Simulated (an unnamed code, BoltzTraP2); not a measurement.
# Band extrema and thermoelectric coefficients of CuI (Marshite)

Wanted: the gap, valleys, effective masses and constant-relaxation-time transport of CuI (Marshite).

Method: DFT LDA, scalar-relativistic, plane waves, PAW, in the unnamed code.

The database entry behind the starting cell differs from later determinations by our own check (about 0.15 % long (mineral sample)), so it need not match the best structure at ambient conditions.

## (1) The starting structure

Symmetry: F-43m, No. 216, cubic system. The conventional cell has a = 6.063 Å, b = 6.063 Å, c = 6.063 Å, α = 90.00°, β = 90.00°, γ = 90.00°. Cu has 4 I at 2.63 Å nearest. Nearest to I lie 4 Cu at 2.63 Å. Farther neighbours and most contacts between anions are not listed.

## (2) A first look on a coarse mesh

A coarse mesh with broad smearing shows cheaply whether there is a gap and how far the cell is from rest, and whether the moments survive. The later settings follow from it.

input.yaml reads:

```yaml
crystal:
  lattice:
    - [0.0, 3.0315, 3.0315]
    - [3.0315, 0.0, 3.0315]
    - [3.0315, 3.0315, 0.0]
  atoms:
    - { symbol: Cu, position: [0.75, 0.75, 0.75], spin: 1.0 }
    - { symbol: I, position: [0.0, 0.0, 0.0] }
kpoints:
  mp_grid: { grid: [6, 6, 6] }
hamiltonian:
  xc: lda
scf:
  occupations: { method: gaussian, width: 0.1 }
  lower_state_search: "off"
output:
  forces: true
  stress: true
  eigenvalues: true
  populations: true
magnetization:
  spin_polarized: true
```

Command:

```sh
$ dft run input.yaml --threads 2 --pin off --max-ram 5120MiB --backend cpu --events-out ev --progress --plain --runs-dir out
```

Numbers of over 12 decimals in the logs are rounded to 6 here.

Log:

```text
Engine: dft, x86_64-unknown-linux-gnu
Pseudopotentials: kind: paw
Pseudopotential: Cu, paw, valence charge 19, recommended cutoff 420 eV (normal), Cu.paw
Pseudopotential: I, paw, valence charge 17, recommended cutoff 420 eV (normal), I.paw
Functional definition: SPW92
  exchange = slater_x
  correlation = pw_c
Crystal: 2 atoms, lattice volume = 55.719 Å³
Basis set: ecut = 420 eV, 1067 PW (Γ)
Bands: 23, of which v1, the nominal top of the filled ones, is band 18 counted from 1 (17 counted from 0)
Symmetry: 24 space group operations
Space group: F-43m (ITA 216), of the structure as read, at distance tolerance 3.8e-5 Å
Magnetic group: BNS 216.74 (UNI 1576), of the structure as read, at distance tolerance 3.8e-5 Å
k-points: 16 of 216 (time reversal used)
Non-local potential: Cu, projectors of the file, l = 0: 3, l = 1: 2, l = 2: 3, l = 3: 1
Non-local potential: I, projectors of the file, l = 0: 2, l = 1: 2, l = 2: 2, l = 3: 2
PAW form: soft (Blöchl's): semilocal exchange-correlation on the pseudo side does not see the compensation charge
PAW frozen core: Cu, regenerated for the run's functional, and the local potential with it (the file was generated under x = pbe(κ = 0.804, μ = 0.219515), c = pbe(β = 0.066725))
PAW frozen core: I, regenerated for the run's functional, and the local potential with it (the file was generated under x = pbe(κ = 0.804, μ = 0.219515), c = pbe(β = 0.066725))
PAW one-centre angular grid: Cu, 590 points (default); XC on 64 Gauss nodes
PAW one-centre angular grid: I, 590 points (default); XC on 64 Gauss nodes
Initial density: superposition of atomic densities (chi_scale 0.1, normalization cell, long waves kept (reshape's long-wave potential 0.00 eV rms))
Starting moments: Σ|m| = 1 μB on 1 of 2 sites
Initial wavefunctions: pseudopotential atomic-orbital guess
Functional: x = slater, c = lda
SCF iter   1: F=—  HF=-13912.437484 eV  |F-HF|=—  |Δ(HF+E_count)|=         —  Δρ=9.41e-2 (↑3.48e-2 ↓9.41e-2)  dr2=3.19e0  dr2_m=1.96e0  M=0.000 μB ∫|m|=0.111 μB  β_m=0.30  ethr=3.10e-3  ⟨swp⟩=5.9  Hψ=3366  notcnv=0
preconditioner: auto → none  [insulator: Δε(μ)=1.107 eV  Ē_g=10.697 eV  σ=0.100 eV  W_gap=1.00  n_scr=14 (ndim 8)  ℏωp=21.1 eV  f_vac=0.154  D(μ)=0.00/eV (n_scr^D=0)  ε∞_Penn≈4.9]
SCF iter   2: F=—  HF=-13911.714215 eV  |F-HF|=—  |Δ(HF+E_count)|=   7.23e-1  Δρ=6.09e-2 (↑6.09e-2 ↓2.67e-2)  dr2=4.47e-1  dr2_m=9.27e-1  M=0.000 μB ∫|m|=0.131 μB  β_m=0.30  ethr=3.10e-3  ⟨swp⟩=3.9  Hψ=1790  notcnv=0  defer=32
SCF iter   3: F=—  HF=-13911.653206 eV  |F-HF|=—  |Δ(HF+E_count)|=   6.10e-2  Δρ=3.57e-2 (↑2.85e-2 ↓3.57e-2)  dr2=9.56e-2  dr2_m=5.17e-1  M=0.000 μB ∫|m|=0.084 μB  β_m=0.30  ethr=1.24e-3  ⟨swp⟩=2.1  Hψ=1358  notcnv=0  defer=30
SCF iter   4: F=—  HF=-13911.671273 eV  |F-HF|=—  |Δ(HF+E_count)|=   1.81e-2  Δρ=2.61e-2 (↑2.61e-2 ↓2.00e-2)  dr2=1.46e-2  dr2_m=2.69e-1  M=0.000 μB ∫|m|=0.069 μB  β_m=0.30  ethr=2.65e-4  ⟨swp⟩=2.2  Hψ=1145  notcnv=0  defer=30
SCF iter   5: F=—  HF=-13911.696829 eV  |F-HF|=—  |Δ(HF+E_count)|=   2.56e-2  Δρ=1.71e-2 (↑1.71e-2 ↓1.66e-2)  dr2=2.56e-4  dr2_m=1.45e-1  M=0.000 μB ∫|m|=0.052 μB  β_m=0.30  ethr=4.05e-5  ⟨swp⟩=2.0  Hψ=1343  notcnv=0  defer=30
SCF iter   6: F=—  HF=-13911.705675 eV  |F-HF|=—  |Δ(HF+E_count)|=   8.85e-3  Δρ=1.36e-2 (↑1.36e-2 ↓1.11e-2)  dr2=2.41e-3  dr2_m=7.77e-2  M=0.000 μB ∫|m|=0.040 μB  β_m=0.30  ethr=7.11e-7  ⟨swp⟩=2.5  Hψ=1341  notcnv=0  defer=30
SCF iter   7: F=—  HF=-13911.709725 eV  |F-HF|=—  |Δ(HF+E_count)|=   4.05e-3  Δρ=9.31e-3 (↑9.31e-3 ↓8.83e-3)  dr2=7.93e-5  dr2_m=4.20e-2  M=0.000 μB ∫|m|=0.030 μB  β_m=0.30  ethr=7.11e-7  ⟨swp⟩=2.6  Hψ=1296  notcnv=0  defer=30
Mixer restart at iter 7: flushing history
spin-set hold released at iteration 7 (site moments contracting): the magnetisation degrees of freedom join the quasi-Newton model from the next iteration; the mixer history was flushed
SCF iter   8: F=—  HF=-13911.711884 eV  |F-HF|=—  |Δ(HF+E_count)|=   2.16e-3  Δρ=6.73e-3 (↑6.73e-3 ↓6.63e-3)  dr2=5.71e-6  dr2_m=2.28e-2  M=0.000 μB ∫|m|=0.023 μB  β_m=0.65  ethr=2.20e-7  ⟨swp⟩=2.0  Hψ=1092  notcnv=0  defer=30
SCF iter   9: F=—  HF=-13911.714904 eV  |F-HF|=—  |Δ(HF+E_count)|=   3.02e-3  Δρ=1.19e-3 (↑1.19e-3 ↓1.06e-3)  dr2=1.81e-3  dr2_m=5.37e-6  M=-0.000 μB ∫|m|=0.002 μB  β_m=0.44  ethr=1.59e-8  ⟨swp⟩=3.2  Hψ=1686  notcnv=0  defer=30
SCF iter  10: F=—  HF=-13911.714472 eV  |F-HF|=—  |Δ(HF+E_count)|=   4.32e-4  Δρ=1.64e-4 (↑1.32e-4 ↓1.64e-4)  dr2=1.61e-5  dr2_m=5.43e-6  M=-0.000 μB ∫|m|=0.002 μB  β_m=0.59  ethr=1.59e-8  ⟨swp⟩=3.9  Hψ=1641  notcnv=0  defer=30
SCF iter  11: F=—  HF=-13911.714479 eV  |F-HF|=—  |Δ(HF+E_count)|=   7.16e-6  Δρ=6.73e-5 (↑4.71e-5 ↓6.73e-5)  dr2=9.71e-7  dr2_m=1.36e-6  M=-0.000 μB ∫|m|=0.001 μB  β_m=0.80  ethr=1.59e-8  ⟨swp⟩=2.0  Hψ=1154  notcnv=0  defer=30
iter 12 did not close the SCF: its close was put off for a magnetic moment that had not settled (scf_convergence_deferred on its scf_iter line)
SCF iter  12: F=-13911.714482 eV  HF=-13911.714482 eV  |F-HF|=5.75e-9  |Δ(HF+E_count)|=   2.94e-6  Δρ=5.10e-6 (↑4.69e-6 ↓5.10e-6)  dr2=1.53e-8  dr2_m=9.39e-9  M=0.000 μB ∫|m|=0.000 μB  β_m=0.83  ethr=2.78e-10  ⟨swp⟩=9.5  Hψ=4170  notcnv=0
iter 13 did not close the SCF: its close was put off for a magnetic moment that had not settled (scf_convergence_deferred on its scf_iter line)
SCF iter  13: F=-13911.714482 eV  HF=-13911.714482 eV  |F-HF|=3.81e-9  |Δ(HF+E_count)|=   1.12e-8  Δρ=1.85e-6 (↑1.85e-6 ↓7.76e-7)  dr2=4.33e-9  dr2_m=5.15e-10  M=0.000 μB ∫|m|=0.000 μB  β_m=0.73  ethr=4.25e-11  ⟨swp⟩=2.0  Hψ=2424  notcnv=0
iter 14 did not close the SCF: its close was put off for a magnetic moment that had not settled (scf_convergence_deferred on its scf_iter line)
SCF iter  14: F=-13911.714482 eV  HF=-13911.714482 eV  |F-HF|=5.46e-11  |Δ(HF+E_count)|=   1.42e-9  Δρ=5.41e-7 (↑2.93e-7 ↓5.41e-7)  dr2=9.82e-11  dr2_m=6.28e-11  M=0.000 μB ∫|m|=0.000 μB  β_m=0.76  ethr=1.20e-11  ⟨swp⟩=1.2  Hψ=2048  notcnv=0
SCF iter  15: F=-13911.714482 eV  HF=-13911.714482 eV  |F-HF|=1.82e-12  |Δ(HF+E_count)|=  5.46e-11  Δρ=5.67e-8 (↑4.48e-8 ↓5.67e-8)  dr2=1.83e-13  dr2_m=1.28e-12  M=0.000 μB ∫|m|=0.000 μB  ethr=1.00e-12  ⟨swp⟩=1.0  Hψ=1789  notcnv=0
WARN: the starting moments were not kept: the SCF closed with an absolute magnetisation of 9.9e-7 μB, where they sum to 1 μB in size (1 site). That is at most 0.1 of that sum. Measured as dr2_m measures the in/out step, that magnetisation stands 2.1e-13 eV from none, at or under the dr2_threshold of 1.0e-7 eV: it is no larger than a step whose dr2_m would equal this threshold. The system may hold no moment; this SCF  [...]
SCF 1 converged in 15 iterations: F = -13911.714482 eV  dr2 = 1.83e-13
  greatest PAW one-centre occupation: 1.000 electrons in one spin orbital (limit 2), on the Cu atom at site 0 (counted from 0), in its partial waves of l = 0
SCF converged after 15 iterations
Magnetization: 0.0000 μB (18.0000 up, 18.0000 down)
Absolute magnetization: 0.0000 μB (∫|ρ↑−ρ↓|, with the PAW one-centre terms)
Spin contamination: 0.0000 ħ² per cell (⟨S²⟩ above its minimum at these occupations)
Per-site moments (μB) at R_I (Å): [(2.1419197610926684e-8, 1.082959), (2.1523003292322688e-7, 1.082959)]
Free energy (F): -13911.714482 eV
Harris-Foulkes:  -13911.714482 eV  (|F-HF|=1.82e-12)
Internal energy: -13911.714482 eV  (E = F + TS)
E sigma→0 (E₀):  -13911.714482 eV
Fermi energy:    8.248607 eV
--- Per-component energies (eV) ---
  E_band       = -876.485524
  E_kinetic    = 490.771038
  E_local      = -7630.650795  (includes V_loc(G=0)·N_el)
  E_nonlocal   = 322.333850
  E_hartree    = 3538.480864
  E_xc         = -214.016309
  E_vxc        = -241.151032  (∫ρ·V_xc dr)
  E_paw        = -6265.732852  (= ΣΔE_a)
  E_vpaw       = -894.750563  (= ΣTr[D̂ρ^β])
  E_aug_tail   = 0.000299  (compensation charges beyond the density's cutoff)
  E_ewald      = -4154.131452
  E_core_change = 1.230875  (= ΣΔE_core)
  E_smearing   = -0.000000  (= −TS)
  E_closure    = -0.000000  (closes the sum)
  Σ components = -13911.714482   (vs F -13911.714482, Δ=0.00e0)
--- Forces (eV/Å), atoms counted from 1 ---
  atom   1  Cu     0.00000000    -0.00000000    -0.00000000
  atom   2  I     -0.00000000     0.00000000     0.00000000
  max |Σ_I F_I| component: 3.24e-17 eV/Å
--- Stress (GPa, compression-positive) ---
       -4.404217       0.000000      -0.000000
        0.000000      -4.404217       0.000000
       -0.000000       0.000000      -4.404217
  P = ⅓ Tr σ = -4.4042 GPa (-44.042 kbar)
--- Band table (eV; the first three rows and the last of 32) ---
  k-point 0 ↑: bands = [... 14 lower, 5.8664, 7.7746, 7.7746, 7.7746, 8.7112, 12.6462, 12.6462, 12.6462, ... 1 higher]
  k-point 1 ↑: bands = [... 14 lower, 5.8574, 6.8607, 7.5772, 7.5772, 9.6913, 12.5857, 12.9940, 12.9940, ... 1 higher]
  k-point 2 ↑: bands = [... 14 lower, 5.8679, 6.1642, 7.2241, 7.2241, 9.8925, 13.2522, 13.2522, 14.0637, ... 1 higher]
  k-point 15 ↓: bands = [... 14 lower, 5.8246, 5.9475, 6.1422, 6.4327, 11.5520, 11.6335, 14.8040, 14.8569, ... 1 higher]
--- Löwdin populations: 2 sites ---
  site symbol       q [e]    m [muB]
     0     Cu     18.5621    -0.0000
     1      I     17.2565     0.0000
  spilling = 0.005040 (of n_electrons = 36.000000)
```

Wall time 1.2 s (2 threads of AMD EPYC 9R45, shared host); peak memory 0.39 GiB; 2.2 s of CPU time.

Numbers from this step:

```yaml
free_energy: -13911.7145 eV
pressure: -4.404 GPa
energy_per_atom: -6955.8572 eV
volume_per_atom: 27.86 Å³
gap_by_spin: 0.9366, 0.9366 eV
vbm_k: 0, 0, 0
cbm_k: 0, 0, 0
gap_on_the_ground_state_mesh: 0.9366 eV
direct_gap_on_the_ground_state_mesh: 0.9366 eV
```

The cell starts stretched (-4.4 GPa), and the mesh shows a gap of 0.94 eV.

## (3) Relaxing the structure

Gaps and masses hang on the geometry, which is therefore relaxed at this level first.

input.yaml reads:

```yaml
crystal:
  lattice:
    - [0.0, 3.0315, 3.0315]
    - [3.0315, 0.0, 3.0315]
    - [3.0315, 3.0315, 0.0]
  atoms:
    - { symbol: Cu, position: [0.75, 0.75, 0.75] }
    - { symbol: I, position: [0.0, 0.0, 0.0] }
kpoints:
  mp_grid: { grid: [8, 8, 8] }
hamiltonian:
  xc: lda
scf:
  occupations: { method: gaussian, width: 0.02 }
output:
  forces: true
  stress: true
  eigenvalues: true
relax:
  adjacent_minimum: "off"
  f_tol: 0.005
  max_steps: 80
  cell: { stress_tol: 0.05 }
```

Log:

```text
[...]
Crystal: 2 atoms, lattice volume = 55.719 Å³
Basis set: ecut = 420 eV, 1067 PW (Γ)
Bands: 22, of which v1, the nominal top of the filled ones, is band 18 counted from 1 (17 counted from 0)
Symmetry: 24 space group operations
[...]
k-points: 29 of 512 (time reversal used)
[...]
SCF iter   1: F=—  HF=-13911.724545 eV  |F-HF|=—  |Δ(HF+E_count)|=         —  Δρ=1.04e-2  dr2=2.65e-2  ethr=1.77e-3  ⟨swp⟩=6.4  Hψ=3180  notcnv=0
[...]
SCF iter   6: F=-13911.717197 eV  HF=-13911.717197 eV  |F-HF|=7.60e-10  |Δ(HF+E_count)|=   4.26e-7  Δρ=3.98e-6  dr2=5.21e-9  ethr=2.78e-10  ⟨swp⟩=5.1  Hψ=3342  notcnv=0
SCF 1 converged in 6 iterations: F = -13911.717197 eV  dr2 = 5.21e-9
[...]
relax step   1: F+E_penalty+E_count = -13911.71719749 eV  Δ(F+E_penalty+E_count) = +0.000e0 eV  max|allowed force component| = 6.014e-17 eV/Å  Δτ_max = 0.0000 Å  P = -4.424 GPa  Ω = 55.719 Å³  (6 SCF iters, dr2 threshold 1.00e-7 eV, accepted)
Crystal: 2 atoms, lattice volume = 50.101 Å³
Basis set: ecut = 420 eV, 941 PW (Γ)
[...]
iter 1 solved again at ethr=5.34e-5 eV; its pass at ethr=3.10e-3 eV (dr2=1.92e-2 eV) is discarded
[...]
SCF iter   7: F=-13911.800886 eV  HF=-13911.800886 eV  |F-HF|=1.81e-9  |Δ(HF+E_count)|=   7.70e-8  Δρ=3.99e-6  dr2=4.73e-9  ethr=3.33e-10  ⟨swp⟩=2.2  Hψ=2188  notcnv=0
SCF 2 converged in 7 iterations: F = -13911.800886 eV  dr2 = 4.73e-9
relax step   2: F+E_penalty+E_count = -13911.80088579 eV  Δ(F+E_penalty+E_count) = -8.369e-2 eV  max|allowed force component| = 3.354e-17 eV/Å  Δτ_max = 0.0000 Å  P = +0.298 GPa  Ω = 50.101 Å³  energy of the carried Pulay correction = +1.766e-3 eV  (7 SCF iters, dr2 threshold 2.00e-7 eV, accepted)
Crystal: 2 atoms, lattice volume = 50.421 Å³
Basis set: ecut = 420 eV, 965 PW (Γ)
[...]
SCF iter   5: F=-13911.801007 eV  HF=-13911.801007 eV  |F-HF|=3.57e-9  |Δ(HF+E_count)|=   1.29e-7  Δρ=4.52e-6  dr2=5.40e-9  ethr=5.56e-10  ⟨swp⟩=5.9  Hψ=2656  notcnv=0
SCF 3 converged in 5 iterations: F = -13911.801007 eV  dr2 = 5.40e-9
relax step   3: F+E_penalty+E_count = -13911.80100719 eV  Δ(F+E_penalty+E_count) = -1.214e-4 eV  max|allowed force component| = 3.816e-17 eV/Å  Δτ_max = 0.0000 Å  P = -0.069 GPa  Ω = 50.421 Å³  energy of the carried Pulay correction = +1.660e-3 eV  (5 SCF iters, dr2 threshold 2.00e-7 eV, accepted)
[...]
relax step   4: F+E_penalty+E_count = -13911.80104015 eV  Δ(F+E_penalty+E_count) = -3.296e-5 eV  max|allowed force component| = 4.048e-17 eV/Å  Δτ_max = 0.0000 Å  P = -0.001 GPa  Ω = 50.361 Å³  energy of the carried Pulay correction = +1.680e-3 eV  (5 SCF iters, dr2 threshold 1.18e-8 eV, accepted)
[...]
SCF iter   6: F=-13911.799337 eV  HF=-13911.799337 eV  |F-HF|=9.09e-12  |Δ(HF+E_count)|=  1.46e-10  Δρ=1.66e-7  dr2=1.39e-11  ethr=1.00e-12  ⟨swp⟩=6.2  Hψ=3856  notcnv=0
SCF 5 converged in 6 iterations: F = -13911.799337 eV  dr2 = 1.39e-11
relax step   5: F+E_penalty+E_count = -13911.79933701 eV  Δ(F+E_penalty+E_count) = +1.703e-3 eV  max|allowed force component| = 4.048e-17 eV/Å  Δτ_max = 0.0000 Å  P = -0.004 GPa  Ω = 50.361 Å³  stress off target by 3.63e-3 GPa  SCF on the basis re-selected at this cell (its energy is not comparable with the rows above)  (6 SCF iters)
basis re-selected at this cell: Δ(F+E_penalty+E_count) = +1.703e-3 eV, ΔP = -0.003 GPa vs the last step (what re-selecting the basis moved, of the pressure what is left beyond the Pulay correction that the steps carried, after the strain that the cell walked since its last selection, with what the two solves' SCF thresholds leave and, on support functions, any second-order correction that the steps lacked; it is no m [...]
SCF converged after 6 iterations
Free energy (F): -13911.799337 eV
[...]
Internal energy: -13911.799337 eV  (E = F + TS)
E sigma→0 (E₀):  -13911.799337 eV
Fermi energy:    9.938985 eV
[...]
--- Stress (GPa, compression-positive) ---
       -0.003634      -0.000000      -0.000000
       -0.000000      -0.003634       0.000000
       -0.000000       0.000000      -0.003634
  P = ⅓ Tr σ = -0.0036 GPa (-0.036 kbar)
--- Band table (eV; the first three rows and the last of 29) ---
  k-point 0: bands = [... 14 lower, 6.9614, 9.3286, 9.3286, 9.3286, 10.5490, 14.0876, 14.0876, 14.0876]
  k-point 1: bands = [... 14 lower, 6.9534, 8.5417, 9.1782, 9.1782, 11.2981, 14.0362, 14.3396, 14.3396]
  k-point 2: bands = [... 14 lower, 6.9488, 7.6946, 8.8538, 8.8538, 11.6368, 14.7132, 14.7132, 14.9418]
  k-point 28: bands = [... 14 lower, 6.8900, 7.0596, 7.2725, 7.6837, 13.9092, 14.1592, 15.3792, 15.5848]
--- Relaxed structure (4 steps of the walk, 4 accepted, 1 SCFs on fresh bases) ---
  F+E_penalty+E_count = -13911.79933701 eV   max|allowed force component| = 4.048e-17 eV/Å   (the final SCF, on the basis selected at the relaxed cell)
  cell:  # Å, volume = 50.3612 Å³
    - [0, 2.931041, 2.931041]
    - [2.931041, 0, 2.931041]
    - [2.931041, 2.931041, 0]
  atoms:
    - { symbol: Cu, position: [0.75, 0.75, 0.75] }
    - { symbol: I, position: [0, 0, 0] }
```

The job ended after 2.8 s (2 threads; peak memory 0.43 GiB).

The steps of the relaxation:

| step | energy less that of the first step (eV) | largest force component (eV/Å) | pressure (GPa) | volume (Å³) |
| --- | --- | --- | --- | --- |
| 1 | 0.0000 | 0.0000 | -4.42 | 55.72 |
| 2 | -0.0837 | 0.0000 | 0.30 | 50.10 |
| 3 | -0.0838 | 0.0000 | -0.07 | 50.42 |
| 4 | -0.0838 | 0.0000 | 0.00 | 50.36 |
| 5* | -0.0821 | 0.0000 | 0.00 | 50.36 |

Relaxation steps marked * repeat the geometry before them on a plane-wave basis chosen anew for their cell, so energy and pressure can jump there.

The run keeps the 24 symmetry operations that it works with, so distortions that break them were not tested.

```
conventional cell, symmetrised  before  after  change
                         a (Å)   6.063  5.862  -3.3 %
                         b (Å)   6.063  5.862  -3.3 %
                         c (Å)   6.063  5.862  -3.3 %
              volume (Å³/atom)   27.86  25.18  -9.6 %
```

The relaxed structure:

```cif
data_structure
_symmetry_space_group_name_H-M 'P 1'
_symmetry_Int_Tables_number 1
_cell_length_a 4.1451
_cell_length_b 4.1451
_cell_length_c 4.1451
_cell_angle_alpha 60.000
_cell_angle_beta 60.000
_cell_angle_gamma 60.000
_cell_volume 50.36
loop_
_atom_site_label
_atom_site_type_symbol
_atom_site_fract_x
_atom_site_fract_y
_atom_site_fract_z
_atom_site_occupancy
Cu1 Cu 0.75000 0.75000 0.75000 1
I2 I 0.00000 0.00000 0.00000 1
```

Numbers from this step:

- free energy: -13911.7993 eV
- pressure: -0.003634 GPa
- energy per atom: -6955.8997 eV
- volume per atom: 25.18 Å³
- gap on the ground-state mesh: 1.220 eV
- direct gap on the ground-state mesh: 1.220 eV

The relaxation ends with a pressure of 0.00 GPa.

## (4) Relaxing the structure

This relaxation starts from the cell in which the run before ended, with a plane-wave basis chosen for that cell.

input.yaml, the sections that differ from step 3:

```yaml
crystal:
  lattice:
    - [0.0, 2.9310411512, 2.9310411512]
    - [2.9310411512, 0.0, 2.9310411512]
    - [2.9310411512, 2.9310411512, 0.0]
  atoms:
    - { symbol: Cu, position: [0.75, 0.75, 0.75] }
    - { symbol: I, position: [0.0, 0.0, 0.0] }
output:
  forces: true
  stress: true
  eigenvalues: true
  write_density: true
  write_potential: true
  elf: true
  volumetric_format: npy
# kpoints, hamiltonian, scf, relax: as in step 3
```

Log:

```text
[...]
Crystal: 2 atoms, lattice volume = 50.361 Å³
Basis set: ecut = 420 eV, 941 PW (Γ)
Bands: 22, of which v1, the nominal top of the filled ones, is band 18 counted from 1 (17 counted from 0)
Symmetry: 24 space group operations
[...]
k-points: 29 of 512 (time reversal used)
[...]
k-point 28: bands = [... 14 lower, 6.8900, 7.0596, 7.2725, 7.6837, 13.9092, 14.1592, 15.3792, 15.5848]
--- Relaxed structure (1 steps of the walk, 1 accepted, 1 SCFs on fresh bases) ---
[...]
cell:  # Å, volume = 50.3612 Å³
    - [0.0, 2.9310411512, 2.9310411512]
    - [2.9310411512, 0.0, 2.9310411512]
    - [2.9310411512, 2.9310411512, 0.0]
  atoms:
    - { symbol: Cu, position: [0.75, 0.75, 0.75] }
    - { symbol: I, position: [0.0, 0.0, 0.0] }
[key lines of the parts left out:]
SCF converged after 6 iterations
Free energy (F): -13911.799337 eV
Fermi energy:    9.938985 eV
P = ⅓ Tr σ = -0.0036 GPa (-0.036 kbar)
```

Run time: 1.2 s. Hardware: 2 threads; peak memory 0.43 GiB.

Little changed from the start: no atom moved by 0.005 Å and no cell edge by 0.1 %.

This step gave:

- pressure: -0.003635 GPa

## (5) Tight relaxation

The runs that follow take small differences, which need a base closer to rest than an ordinary relaxation gives.

input.yaml, the sections that differ from step 4:

```yaml
scf:
  occupations: { method: fixed }
output:
  forces: true
  stress: true
  eigenvalues: true
relax:
  adjacent_minimum: "off"
  f_tol: 0.001
  max_steps: 60
  cell: { stress_tol: 0.01 }
# crystal, kpoints, hamiltonian: as in step 4
```

Log:

```text
[...]
Crystal: 2 atoms, lattice volume = 50.361 Å³
Basis set: ecut = 420 eV, 941 PW (Γ)
Bands: 22, of which v1, the nominal top of the filled ones, is band 18 counted from 1 (17 counted from 0)
Symmetry: 24 space group operations
[...]
k-points: 29 of 512 (time reversal used)
[...]
k-point 28: bands = [... 14 lower, 6.8900, 7.0596, 7.2725, 7.6837, 13.9092, 14.1592, 15.3792, 15.5848]
--- Relaxed structure (1 steps of the walk, 1 accepted, 1 SCFs on fresh bases) ---
[...]
cell:  # Å, volume = 50.3612 Å³
    - [0.0, 2.9310411512, 2.9310411512]
    - [2.9310411512, 0.0, 2.9310411512]
    - [2.9310411512, 2.9310411512, 0.0]
  atoms:
    - { symbol: Cu, position: [0.75, 0.75, 0.75] }
    - { symbol: I, position: [0.0, 0.0, 0.0] }
[key lines of the parts left out:]
SCF converged after 6 iterations
Free energy (F): -13911.799337 eV
Fermi energy:    9.328583 eV
P = ⅓ Tr σ = -0.0036 GPa (-0.036 kbar)
```

It took 1.2 s on 2 threads; peak memory 0.41 GiB.

Little changed from the start: no atom moved by 0.005 Å and no cell edge by 0.1 %.

Numbers from this step:

```
pressure : -0.003640 GPa
```

(Continued in part 2 of 4.)

[Launcher and loader lines and one remark on files are left out of these logs.]

[Logs are printed without paths, hosts, clocks, repeated set-up lines and the standing remarks that a program may print on its own settings, such as how far it seeks lower states.]

[Hosts, paths, dates, database ids (printed as entryN), source tags and the programs' standing remarks are cut or masked in the printed files.]
